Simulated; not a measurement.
Records of electronic-structure calculations.

```json
{"subject": "YOs2 (P6_3/mmc): Migdal–Eliashberg transition temperature", "lattice_ang": [[5.2496, 0.0, 0.0], [-2.6248, 4.5463, 0.0], [0.0, 0.0, 8.8192]], "atoms": [["Y", 0.3333, 0.6667, 0.4348], ["Y", 0.6667, 0.3333, 0.5652], ["Y", 0.6667, 0.3333, 0.9348], ["Y", 0.3333, 0.6667, 0.0652], ["Os", 0.1713, 0.3425, 0.75], ["Os", 0.1713, 0.8287, 0.75], ["Os", 0.3425, 0.1713, 0.25], ["Os", 0.8287, 0.6575, 0.25], ["Os", 0.6575, 0.8287, 0.75], ["Os", 1.0, 0.0, 0.0], ["Os", 0.8287, 0.1713, 0.25], ["Os", 1.0, 0.0, 0.5]], "method": "DFT PBEsol, scalar-relativistic, plane waves, PAW; PAW set soft_1", "program": "unnamed code", "settings_of_one_run": "cutoff 420 eV, 6×6×3 k-mesh, Methfessel-Paxton occupations, smearing width 0.2 eV, 8×8×8 scattering mesh, 3×3×1 q-mesh, PAW set soft 1", "cost": "6 runs, 32 min in all on 8 threads of Arm Neoverse V2, shared host (the runs of this entry)", "notes": "The q mesh has one point along an axis, so branches along it are rough. No spin–orbit coupling, which matters for Os. By the run’s own test λ is not converged in the fine mesh: it moves by 5 % between the two finest. The run’s transport test calls it not converged in the mesh; ρ(300 K) moves by 8 % in the component that moves most. These meshes are coarse. μ* is a typed number, phonons are harmonic, and spin fluctuations are left out; at μ* = 0.13 McMillan’s formula turns 1 % in λ into about 1.7 % in Tc.", "results": {"meshes": "q 3×3×1, k 6×6×3, scattering 8×8×8", "coupling_constant_lambda": "1.02", "log_mean_phonon_energy_omega_log": "11.7 meV", "allen_dynes_tc_at_mu_star_0p1": "10.4 K", "allen_dynes_tc_at_mu_star_0p13": "8.85 K", "anisotropic_eliashberg_tc_at_mu_star_0p1": "10.8 K", "anisotropic_eliashberg_tc_at_mu_star_0p13": "9.16 K"}}
```

[Logs are printed without paths, hosts, clocks, repeated set-up lines and the standing remarks that a program may print on its own settings, such as how far it seeks lower states.]

[Hosts, paths, dates, database ids (printed as entryN), source tags and the programs' standing remarks are cut or masked in the printed files.]
